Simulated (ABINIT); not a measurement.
# A GW chain in ABINIT: RbCl (Pm-3m), part 2 of 3

How does a plane-wave GW calculation on RbCl (Pm-3m) run from the first input to the gap?

ABINIT 10.8.3; LDA and many-body steps on it, plane waves. Known limits of the many-body steps: not at the basis limit; no spin-orbit coupling; coarse k mesh.

So far. Step 2 (Ground state): The gap is indirect, with the least direct gap 0.10 eV higher.

## 3. Bands along the symmetry lines

Level of this step: DFT, LDA, plane waves, norm-conserving pseudopotentials (ABINIT).

The cheap functional maps the bands first; the places of the edges decide which points the dearer methods must see.

Contents of run.abi:

```
acell 3*1.0 Angstrom
rprim 
  3.935970510000 0.000000000000 0.000000000000
  0.000000000000 3.935970510000 0.000000000000
  0.000000000000 0.000000000000 3.935970510000
ntypat 2
znucl 37 17
natom 2
typat 1 2
xred 
  0.000000000000 0.000000000000 0.000000000000
  0.500000000000 0.500000000000 0.500000000000
pp_dirpath "pseudos"
pseudos "Rb.upf, Cl.upf"
ecut 24
iscf -2
irdden 1
kptopt 0
nkpt 50
kpt 
  0.00000000 0.00000000 0.00000000
  0.00000000 0.06250000 0.00000000
  0.00000000 0.12500000 0.00000000
  0.00000000 0.18750000 0.00000000
  0.00000000 0.25000000 0.00000000
  0.00000000 0.31250000 0.00000000
  0.00000000 0.37500000 0.00000000
  0.00000000 0.43750000 0.00000000
  0.00000000 0.50000000 0.00000000
  0.06250000 0.50000000 0.00000000
  0.12500000 0.50000000 0.00000000
  0.18750000 0.50000000 0.00000000
  0.25000000 0.50000000 0.00000000
  0.31250000 0.50000000 0.00000000
  0.37500000 0.50000000 0.00000000
  0.43750000 0.50000000 0.00000000
  0.50000000 0.50000000 0.00000000
  0.43750000 0.43750000 0.00000000
  0.37500000 0.37500000 0.00000000
  0.31250000 0.31250000 0.00000000
  0.25000000 0.25000000 0.00000000
  0.18750000 0.18750000 0.00000000
  0.12500000 0.12500000 0.00000000
  0.06250000 0.06250000 0.00000000
  0.00000000 0.00000000 0.00000000
  0.06250000 0.06250000 0.06250000
  0.12500000 0.12500000 0.12500000
  0.18750000 0.18750000 0.18750000
  0.25000000 0.25000000 0.25000000
  0.31250000 0.31250000 0.31250000
  0.37500000 0.37500000 0.37500000
  0.43750000 0.43750000 0.43750000
  0.50000000 0.50000000 0.50000000
  0.43750000 0.50000000 0.43750000
  0.37500000 0.50000000 0.37500000
  0.31250000 0.50000000 0.31250000
  0.25000000 0.50000000 0.25000000
  0.18750000 0.50000000 0.18750000
  0.12500000 0.50000000 0.12500000
  0.06250000 0.50000000 0.06250000
  0.00000000 0.50000000 0.00000000
  0.50000000 0.50000000 0.50000000
  0.50000000 0.50000000 0.43750000
  0.50000000 0.50000000 0.37500000
  0.50000000 0.50000000 0.31250000
  0.50000000 0.50000000 0.25000000
  0.50000000 0.50000000 0.18750000
  0.50000000 0.50000000 0.12500000
  0.50000000 0.50000000 0.06250000
  0.50000000 0.50000000 0.00000000
istwfk *1
nband 15
nbdbuf 2
tolwfr 1e-08
nstep 40
prtwf 0
prtvol 0
indata_prefix "in"
outdata_prefix "out"
tmpdata_prefix "tmp"
```

Launch:

```
$ OMP_NUM_THREADS=1 mpirun -n 4 abinit run.abi > log
```

Numbers of over 12 decimals in the logs are rounded to 6 here.

Log:

```text
.Version 10.8.3 of ABINIT. v10.8.2 released Aug 2026.

 Symmetries : space group Pm -3 m (#221); Bravais cP (primitive cubic)
[... echo of the input left out ...]
== DATASET  1 ==================================================================
-   mpi_nproc: 4, omp_nthreads: 1 (-1 if OMP is not activated)

--- !DatasetInfo
iteration_state: {dtset: 1, }
dimensions: {natom: 2, nkpt: 50, mband: 15, nsppol: 1, nspinor: 1, nspden: 1, mpw: 2360, }
cutoff_energies: {ecut:  24.0, pawecutdg:  -1.0, }
electrons: {nelect:   1.60000000E+01, charge:   0.00000000E+00, occopt:   1.00000000E+00, tsmear:   1.00000000E-02, }

 Real(R)+Recip(G) space primitive vectors, cartesian coordinates (Bohr,Bohr^-1):
 R(1)=  7.4379063  0.0000000  0.0000000  G(1)=  0.1344464  0.0000000  0.0000000
 R(2)=  0.0000000  7.4379063  0.0000000  G(2)=  0.0000000  0.1344464  0.0000000
 R(3)=  0.0000000  0.0000000  7.4379063  G(3)=  0.0000000  0.0000000  0.1344464
 Unit cell volume ucvol=  4.1148320E+02 bohr^3
 Angles (23,13,12)=  9.00000000E+01  9.00000000E+01  9.00000000E+01 degrees

 getcut: wavevector=  0.0000  0.0000  0.0000  ngfft=  36  36  36
         ecut(hartree)=     24.000   => boxcut(ratio)=   2.19473

--- Pseudopotential description ------------------------------------------------
- Rb Generated using ONCVPSP code by D. R. Hamann
- 37.00000   9.00000  180309                  znucl, zion, pspdat
12 -1012 2 -1 2226                            pspcod,pspxc,lmax,lloc,mmax
     nproj     2     2     2
  pspatm : epsatm=   34.43095479
         --- l  ekb(1:nproj) -->
             0    9.016699   -0.508289
             1    3.217695   -0.387021
             2    1.152608   -1.054299
 pspatm: atomic psp has been read  and splines computed

- Cl Generated using ONCVPSP code by D. R. Hamann
- 17.00000   7.00000  180309                  znucl, zion, pspdat
12 -1012 2 -1 1016                            pspcod,pspxc,lmax,lloc,mmax
     nproj     2     2     2
  pspatm : epsatm=    8.88507506
         --- l  ekb(1:nproj) -->
[...]
pspatm: atomic psp has been read  and splines computed

--------------------------------------------------------------------------------

================================================================================
 prteigrs : about to open file out_EIG
 Non-SCF case, kpt    1 (  0.00000  0.00000  0.00000), residuals and eigenvalues=
  3.44E-09  5.44E-09  3.95E-09  4.96E-09  6.76E-09  2.91E-09  8.15E-09  8.79E-09
  3.43E-09  5.16E-09  9.38E-09  7.12E-09  3.26E-09  8.21E-08  1.48E-07
 -9.1673E-01 -4.6998E-01 -3.2537E-01 -3.2537E-01 -3.2537E-01 -2.0484E-02
 -2.0484E-02 -2.0484E-02  1.4930E-01  2.0090E-01  2.0090E-01  3.8104E-01
[...]
Non-SCF case, kpt    2 (  0.00000  0.06250  0.00000), residuals and eigenvalues=
  9.84E-09  3.99E-09  4.21E-09  5.34E-09  8.85E-09  4.30E-09  2.94E-09  6.48E-09
[...]
7.55E-09  5.11E-09  5.16E-09  5.74E-09  9.93E-09  3.98E-09  2.48E-09  4.26E-09
  7.19E-09  5.72E-09  8.39E-09  5.79E-09  3.99E-09  9.96E-09  4.59E-06
[...]
Non-SCF case, kpt   49 (  0.50000  0.50000  0.06250), residuals and eigenvalues=
[...]
Non-SCF case, kpt   50 (  0.50000  0.50000  0.00000), residuals and eigenvalues=
[...]
-9.1412E-01 -4.6255E-01 -3.4285E-01 -3.4285E-01 -3.2074E-01 -4.8681E-02
 -4.8681E-02 -1.6934E-02  1.9759E-01  2.2701E-01  3.0052E-01  3.0052E-01
[...]
--- !ResultsGS
iteration_state: {dtset: 1, }
comment   : Summary of ground state results
lattice_vectors:
- [  7.4379063,   0.0000000,   0.0000000, ]
- [  0.0000000,   7.4379063,   0.0000000, ]
- [  0.0000000,   0.0000000,   7.4379063, ]
lattice_lengths: [   7.43791,    7.43791,    7.43791, ]
lattice_angles: [ 90.000,  90.000,  90.000, ] # degrees, (23, 13, 12)
lattice_volume:   4.1148320E+02
convergence: {deltae:  0.000E+00, res2:  0.000E+00, residm:  9.989E-09, diffor:  0.000E+00, }
etotal    :  -4.36502463E+01
entropy   :   0.00000000E+00
fermie    :  -1.69342842E-02
cartesian_stress_tensor: null
pressure_GPa: null
xred      :
- [  0.0000E+00,   0.0000E+00,   0.0000E+00, Rb]
- [  5.0000E-01,   5.0000E-01,   5.0000E-01, Cl]
cartesian_forces: null
force_length_stats: {min: null, max: null, mean: null, }

 Integrated electronic density in atomic spheres:
 ------------------------------------------------
 Atom  Sphere_radius  Integrated_density
[...]
================================================================================

 ----iterations are completed or convergence reached----

 Mean square residual over all n,k,spin=   59.655E-10; max=  99.891E-10
 reduced coordinates (array xred) for    2 atoms
       0.000000000000      0.000000000000      0.000000000000
       0.500000000000      0.500000000000      0.500000000000

 cartesian coordinates (angstrom) at end:
    1      0.000000     0.000000     0.000000
    2      1.967985     1.967985     1.967985
 length scales=  1.889726125908  1.889726125908  1.889726125908 bohr
              =  1.000000000000  1.000000000000  1.000000000000 angstroms
 prteigrs : about to open file out_EIG
 Eigenvalues (hartree) for nkpt=  50  k points:
 kpt#   1, nband= 15, wtk=  1.00000, kpt=  0.0000  0.0000  0.0000 (reduced coord)
[...]
kpt#   2, nband= 15, wtk=  1.00000, kpt=  0.0000  0.0625  0.0000 (reduced coord)
[...]
kpt#   3, nband= 15, wtk=  1.00000, kpt=  0.0000  0.1250  0.0000 (reduced coord)
[...]
kpt#  49, nband= 15, wtk=  1.00000, kpt=  0.5000  0.5000  0.0625 (reduced coord)
  -0.91407   -0.46239   -0.34267   -0.34267   -0.32144   -0.04926   -0.04926   -0.01919
   0.20100    0.23108    0.30048    0.30048    0.40083    0.40083    0.45974
 kpt#  50, nband= 15, wtk=  1.00000, kpt=  0.5000  0.5000  0.0000 (reduced coord)
  -0.91412   -0.46255   -0.34285   -0.34285   -0.32074   -0.04868   -0.04868   -0.01693
   0.19759    0.22701    0.30052    0.30052    0.40279    0.40279    0.45721

== END DATASET(S) ==============================================================
================================================================================

 -outvars: echo values of variables after computation  --------
            nband          15
             nkpt          50
          spgroup         221
 [... the other variables as echoed above ...]

 Calculation completed.
```

It took 7.2 s on 4 MPI ranks of Arm Neoverse V2, shared host; peak memory 0.26 GiB; 28 s of CPU time.

Numbers from this step:

- gap: 4.523 eV
- k of the valence top: 0.5, 0.5, 0
- k of the conduction bottom: 0, 0, 0
- least direct gap: 4.620 eV

The gap is 4.523 eV, as in the run before at this level.

Electronic bands along the path, in eV, zero at the top of the highest filled band; v1 is the highest filled band, c1 the lowest empty one:

| point | v4 | v3 | v2 | v1 | c1 | c2 | c3 | c4 |
| --- | --- | --- | --- | --- | --- | --- | --- | --- |
| Γ | -8.39 | -0.10 | -0.10 | -0.10 | 4.52 | 5.93 | 5.93 | 10.83 |
| halfway | -8.36 | -0.96 | -0.15 | -0.15 | 5.87 | 6.42 | 7.15 | 10.53 |
| X | -8.32 | -1.61 | -0.21 | -0.21 | 7.29 | 7.81 | 7.97 | 9.49 |
| halfway | -8.29 | -1.24 | -0.57 | -0.11 | 6.63 | 7.29 | 8.85 | 9.41 |
| M | -8.27 | -0.86 | -0.86 | 0.00 | 5.84 | 6.64 | 8.64 | 8.64 |
| halfway | -8.32 | -0.95 | -0.55 | -0.13 | 6.37 | 6.96 | 8.04 | 9.51 |
| Γ | -8.39 | -0.10 | -0.10 | -0.10 | 4.52 | 5.93 | 5.93 | 10.83 |
| halfway | -8.50 | -0.73 | -0.67 | -0.67 | 7.37 | 8.08 | 8.08 | 8.65 |
| R | -8.73 | -1.27 | -1.27 | -1.27 | 9.31 | 9.31 | 9.31 | 9.53 |
| halfway | -8.53 | -1.14 | -0.79 | -0.48 | 7.45 | 7.85 | 8.09 | 9.24 |
| X | -8.32 | -1.61 | -0.21 | -0.21 | 7.29 | 7.81 | 7.97 | 9.49 |
| jump to R | -8.73 | -1.27 | -1.27 | -1.27 | 9.31 | 9.31 | 9.31 | 9.53 |
| halfway | -8.51 | -1.07 | -1.07 | -0.71 | 7.20 | 8.06 | 8.71 | 8.71 |
| M | -8.27 | -0.86 | -0.86 | 0.00 | 5.84 | 6.64 | 8.64 | 8.64 |

The electronic bands as a text plot (rows in eV, shown from -8.0 to 9.3 only):

```
    8.9 |           ++++++++            ++ +++  ++  ++++  +++++++
    8.2 |     ++++++        ++          +++++    ++++ ++++ +++
    7.5 |   ++ ++++++      +  +       ++++        ++++++++   ++
    6.7 |  ++++    +++++++++++++     +++                      +++
    6.0 |++++        ++++++ +++++++++                          ++
    5.3 |  +                   +     +
    4.6 |++                     +++++
    3.9 |
    3.1 |
    2.4 |
    1.7 |
    1.0 |
    0.3 |            ******                                     *
   -0.5 |*************    *****************       ********   ***
   -1.2 |   ***   ************            **************  *******
   -1.9 |      ***                                      **
   -2.6 |
   -3.3 |
   -4.0 |
   -4.8 |
   -5.5 |
   -6.2 |
   -6.9 |
   -7.6 |
         Γ      X      M          Γ            R        X|R     M
```

## 4. Empty states on the mesh, 2×2×2 mesh, 52 bands

The sums over transitions need many empty states on a uniform mesh; this step solves for them.

Contents of run.abi:

```
acell 3*1.0 Angstrom
rprim 
  3.935970510000 0.000000000000 0.000000000000
  0.000000000000 3.935970510000 0.000000000000
  0.000000000000 0.000000000000 3.935970510000
ntypat 2
znucl 37 17
natom 2
typat 1 2
xred 
  0.000000000000 0.000000000000 0.000000000000
  0.500000000000 0.500000000000 0.500000000000
pp_dirpath "pseudos"
pseudos "Rb.upf, Cl.upf"
ecut 24
ngkpt 2 2 2
nshiftk 1
shiftk 0 0 0
kptopt 1
chksymbreak 0
iscf -2
irdden 1
istwfk *1
nband 52
nbdbuf 4
tolwfr 1e-09
nstep 60
prtvol 0
indata_prefix "in"
outdata_prefix "out"
tmpdata_prefix "tmp"
```

Log:

```text
.Version 10.8.3 of ABINIT. v10.8.2 released Aug 2026.

 Symmetries : space group Pm -3 m (#221); Bravais cP (primitive cubic)
[... echo of the input left out ...]
== DATASET  1 ==================================================================
-   mpi_nproc: 4, omp_nthreads: 1 (-1 if OMP is not activated)

--- !DatasetInfo
iteration_state: {dtset: 1, }
dimensions: {natom: 2, nkpt: 4, mband: 52, nsppol: 1, nspinor: 1, nspden: 1, mpw: 2360, }
cutoff_energies: {ecut:  24.0, pawecutdg:  -1.0, }
electrons: {nelect:   1.60000000E+01, charge:   0.00000000E+00, occopt:   1.00000000E+00, tsmear:   1.00000000E-02, }

 Real(R)+Recip(G) space primitive vectors, cartesian coordinates (Bohr,Bohr^-1):
 R(1)=  7.4379063  0.0000000  0.0000000  G(1)=  0.1344464  0.0000000  0.0000000
 R(2)=  0.0000000  7.4379063  0.0000000  G(2)=  0.0000000  0.1344464  0.0000000
 R(3)=  0.0000000  0.0000000  7.4379063  G(3)=  0.0000000  0.0000000  0.1344464
 Unit cell volume ucvol=  4.1148320E+02 bohr^3
 Angles (23,13,12)=  9.00000000E+01  9.00000000E+01  9.00000000E+01 degrees

 getcut: wavevector=  0.0000  0.0000  0.0000  ngfft=  36  36  36
         ecut(hartree)=     24.000   => boxcut(ratio)=   2.19473

--- Pseudopotential description ------------------------------------------------
- Rb Generated using ONCVPSP code by D. R. Hamann
- 37.00000   9.00000  180309                  znucl, zion, pspdat
12 -1012 2 -1 2226                            pspcod,pspxc,lmax,lloc,mmax
     nproj     2     2     2
  pspatm : epsatm=   34.43095479
         --- l  ekb(1:nproj) -->
             0    9.016699   -0.508289
             1    3.217695   -0.387021
             2    1.152608   -1.054299
 pspatm: atomic psp has been read  and splines computed

- Cl Generated using ONCVPSP code by D. R. Hamann
- 17.00000   7.00000  180309                  znucl, zion, pspdat
12 -1012 2 -1 1016                            pspcod,pspxc,lmax,lloc,mmax
     nproj     2     2     2
  pspatm : epsatm=    8.88507506
         --- l  ekb(1:nproj) -->
[...]
pspatm: atomic psp has been read  and splines computed

--------------------------------------------------------------------------------

================================================================================
 prteigrs : about to open file out_EIG
 Non-SCF case, kpt    1 (  0.00000  0.00000  0.00000), residuals and eigenvalues=
  1.84E-10  2.17E-10  1.42E-10  3.15E-10  5.61E-10  2.63E-10  4.46E-10  6.47E-10
  3.41E-10  3.39E-10  6.15E-10  7.05E-11  1.31E-10  3.68E-10  1.26E-10  5.29E-10
  1.49E-10  3.40E-10  5.81E-10  1.48E-10  5.37E-10  7.01E-10  6.61E-11  1.09E-10
[...]
2.00E-08  1.76E-08  2.79E-09  2.40E-06
 -9.1673E-01 -4.6998E-01 -3.2537E-01 -3.2537E-01 -3.2537E-01 -2.0484E-02
 -2.0484E-02 -2.0484E-02  1.4930E-01  2.0090E-01  2.0090E-01  3.8104E-01
  3.8104E-01  3.8104E-01  4.8565E-01  4.8565E-01  5.6385E-01  5.6385E-01
[...]
1.2289E+00  1.2364E+00  1.2663E+00  1.2663E+00  1.2663E+00  1.3293E+00
  1.3293E+00  1.3293E+00  1.4523E+00  1.4523E+00  1.4523E+00  1.4858E+00
  1.4858E+00  1.4858E+00  1.4985E+00  1.5827E+00
 prteigrs : prtvol=0 or 1, do not print more k-points.

--- !ResultsGS
iteration_state: {dtset: 1, }
comment   : Summary of ground state results
lattice_vectors:
- [  7.4379063,   0.0000000,   0.0000000, ]
- [  0.0000000,   7.4379063,   0.0000000, ]
- [  0.0000000,   0.0000000,   7.4379063, ]
lattice_lengths: [   7.43791,    7.43791,    7.43791, ]
lattice_angles: [ 90.000,  90.000,  90.000, ] # degrees, (23, 13, 12)
lattice_volume:   4.1148320E+02
convergence: {deltae:  0.000E+00, res2:  0.000E+00, residm:  9.748E-10, diffor:  0.000E+00, }
etotal    :  -4.36502463E+01
entropy   :   0.00000000E+00
fermie    :  -1.69342842E-02
cartesian_stress_tensor: null
pressure_GPa: null
xred      :
- [  0.0000E+00,   0.0000E+00,   0.0000E+00, Rb]
- [  5.0000E-01,   5.0000E-01,   5.0000E-01, Cl]
cartesian_forces: null
force_length_stats: {min: null, max: null, mean: null, }

 Integrated electronic density in atomic spheres:
 ------------------------------------------------
 Atom  Sphere_radius  Integrated_density
[...]
================================================================================

 ----iterations are completed or convergence reached----

 Mean square residual over all n,k,spin=   44.186E-11; max=  97.478E-11
 reduced coordinates (array xred) for    2 atoms
       0.000000000000      0.000000000000      0.000000000000
       0.500000000000      0.500000000000      0.500000000000

 cartesian coordinates (angstrom) at end:
    1      0.000000     0.000000     0.000000
    2      1.967985     1.967985     1.967985
 length scales=  1.889726125908  1.889726125908  1.889726125908 bohr
              =  1.000000000000  1.000000000000  1.000000000000 angstroms
 prteigrs : about to open file out_EIG
 Eigenvalues (hartree) for nkpt=   4  k points:
 kpt#   1, nband= 52, wtk=  0.12500, kpt=  0.0000  0.0000  0.0000 (reduced coord)
[...]
1.03566    1.03566    1.22893    1.22893    1.22893    1.23643    1.26632    1.26632
   1.26632    1.32931    1.32931    1.32931    1.45226    1.45226    1.45226    1.48579
   1.48579    1.48579    1.49847    1.58266
 prteigrs : prtvol=0 or 1, do not print more k-points.

== END DATASET(S) ==============================================================
================================================================================

 -outvars: echo values of variables after computation  --------
            nband          52
             nkpt           4
          spgroup         221
 [... the other variables as echoed above ...]

 Calculation completed.
```

Elapsed: 4.8 s, on 4 MPI ranks; peak memory 0.25 GiB.

Numbers from this step:

* gap: 4.523 eV
* k of the valence top: 0.5, 0.5, 0
* k of the conduction bottom: 0, 0, 0
* least direct gap: 4.620 eV
* k points computed: 4
* lowest point of the top converged band, above the valence top: 39.18 eV

On this mesh the gap is 4.523 eV.

## 5. Screening, 2×2×2 mesh, 48 bands, screening to 106.1 eV

The RPA dielectric matrix is built and inverted for each q.

This step: RPA screening on LDA, plane waves, norm-conserving pseudopotentials.

Edit run.abi of step 4 so:

```diff
@@ -20,10 +20,11 @@
 chksymbreak 0
-iscf -2
-irdden 1
 istwfk *1
-nband 52
-nbdbuf 4
-tolwfr 1e-09
-nstep 60
-prtvol 0
+occopt 1
+irdwfk 1
+optdriver 3
+nband 48
+ecuteps 3.9
+inclvkb 2
+awtr 1
+symchi 1
 indata_prefix "in"
```

Log:

```text
.Version 10.8.3 of ABINIT. v10.8.2 released Aug 2026.

 Symmetries : space group Pm -3 m (#221); Bravais cP (primitive cubic)
[... echo of the input left out ...]
== DATASET  1 ==================================================================
-   mpi_nproc: 4, omp_nthreads: 1 (-1 if OMP is not activated)

--- !DatasetInfo
iteration_state: {dtset: 1, }
dimensions: {natom: 2, nkpt: 4, mband: 48, nsppol: 1, nspinor: 1, nspden: 1, mpw: 2360, }
cutoff_energies: {ecut:  24.0, pawecutdg:  -1.0, }
electrons: {nelect:   1.60000000E+01, charge:   0.00000000E+00, occopt:   1.00000000E+00, tsmear:   1.00000000E-02, }

 SCREENING: Calculation of the susceptibility and dielectric matrices

 Based on a program developped by R.W. Godby, V. Olevano, G. Onida, and L. Reining.
 Incorporated in ABINIT by V. Olevano, G.-M. Rignanese, and M. Torrent.
.Using double precision arithmetic ; gwpc =  8

[... cell and pseudopotentials left out ...]
--------------------------------------------------------------------------------

 ==== K-mesh for the wavefunctions ====
 Number of points in the irreducible wedge :     4
[... list of points left out ...]
 Together with 48 symmetry operations and time-reversal symmetry
 yields     8 points in the full Brillouin Zone.

 ==== Q-mesh for the screening function ====
 Number of points in the irreducible wedge :     4
[... list of points left out ...]
 Together with 48 symmetry operations and time-reversal symmetry
 yields     8 points in the full Brillouin Zone.

 setmesh: FFT mesh size selected  =    24x   24x   24
          total number of points  =        13824

 vcoul_init : cutoff-mode = AUXILIARY_FUNCTION
 q-points for optical limit:   1
     1)      0.000010    0.000020    0.000030

- screening: taking advantage of time-reversal symmetry
- Maximum band index for partially occupied states nbvw = 8
- Remaining bands to be divided among processors   nbcw = 40
- Number of bands treated by each node ~10

 Number of electrons calculated from density =   16.0000; Expected =   16.0000
 average of density, n =  0.038884
 r_s =    1.8311
 omega_plasma =   19.0213 [eV]

 calculating chi0 at frequencies [eV] :
  1    0.000000E+00    0.000000E+00
  2    0.000000E+00    1.902127E+01

--------------------------------------------------------------------------------
  q-point number  1        q = ( 0.000000, 0.000000, 0.000000) [r.l.u.]
--------------------------------------------------------------------------------
[... chi0 elements left out ...]
 For q-point:  0.000010 0.000020 0.000030
  dielectric constant =   3.1308
  dielectric constant without local fields =   3.6211

  Average fulfillment of the sum rule on Im[epsilon] for q-point    1 :     60.25  [%]
[... wings left out ...]
  q-point number  2        q = ( 0.500000, 0.000000, 0.000000) [r.l.u.]
--------------------------------------------------------------------------------
[... chi0 elements left out ...]
  Average fulfillment of the sum rule on Im[epsilon] for q-point    2 :     71.97  [%]

 [... 2 further q-points ...]
```

It took 2.4 s on 4 MPI ranks; peak memory 0.09 GiB.

Numbers from this step:

```
ε∞ with local fields, on this mesh, along the program's q direction : 3.131
the same without local fields                                       : 3.621
plasma frequency                                                    : 19.02 eV
plane waves in the screening matrix                                 : 147
```

Local fields lower ε∞ by 14 %. On a Γ-centred mesh this coarse the value itself is usually too large, while a short band sum pulls it down.

[end of part 2 of 3]

[Paths, hosts, dates, memory and timing lines, banners, echoed tables and standing remarks are left out of the program output.]

[Logs are printed without paths, hosts, clocks, repeated set-up lines and the standing remarks that a program may print on its own settings, such as how far it seeks lower states.]

[Runs of the session that timed out or met a known fault of the program may be left out.]

[Hosts, paths, dates, database ids (printed as entryN), source tags and the programs' standing remarks are cut or masked in the printed files.]

[G0W0 gaps are taken among the corrected bands and points alone; a level outside them can change the order at an edge.]

[Where the unnamed code stands beside ABINIT at settings called matched, ABINIT's density can come from a denser mesh and the files from another edition; pairs whose starting gaps differed by over 0.03 eV were left out, so agreement reads better than it is.]
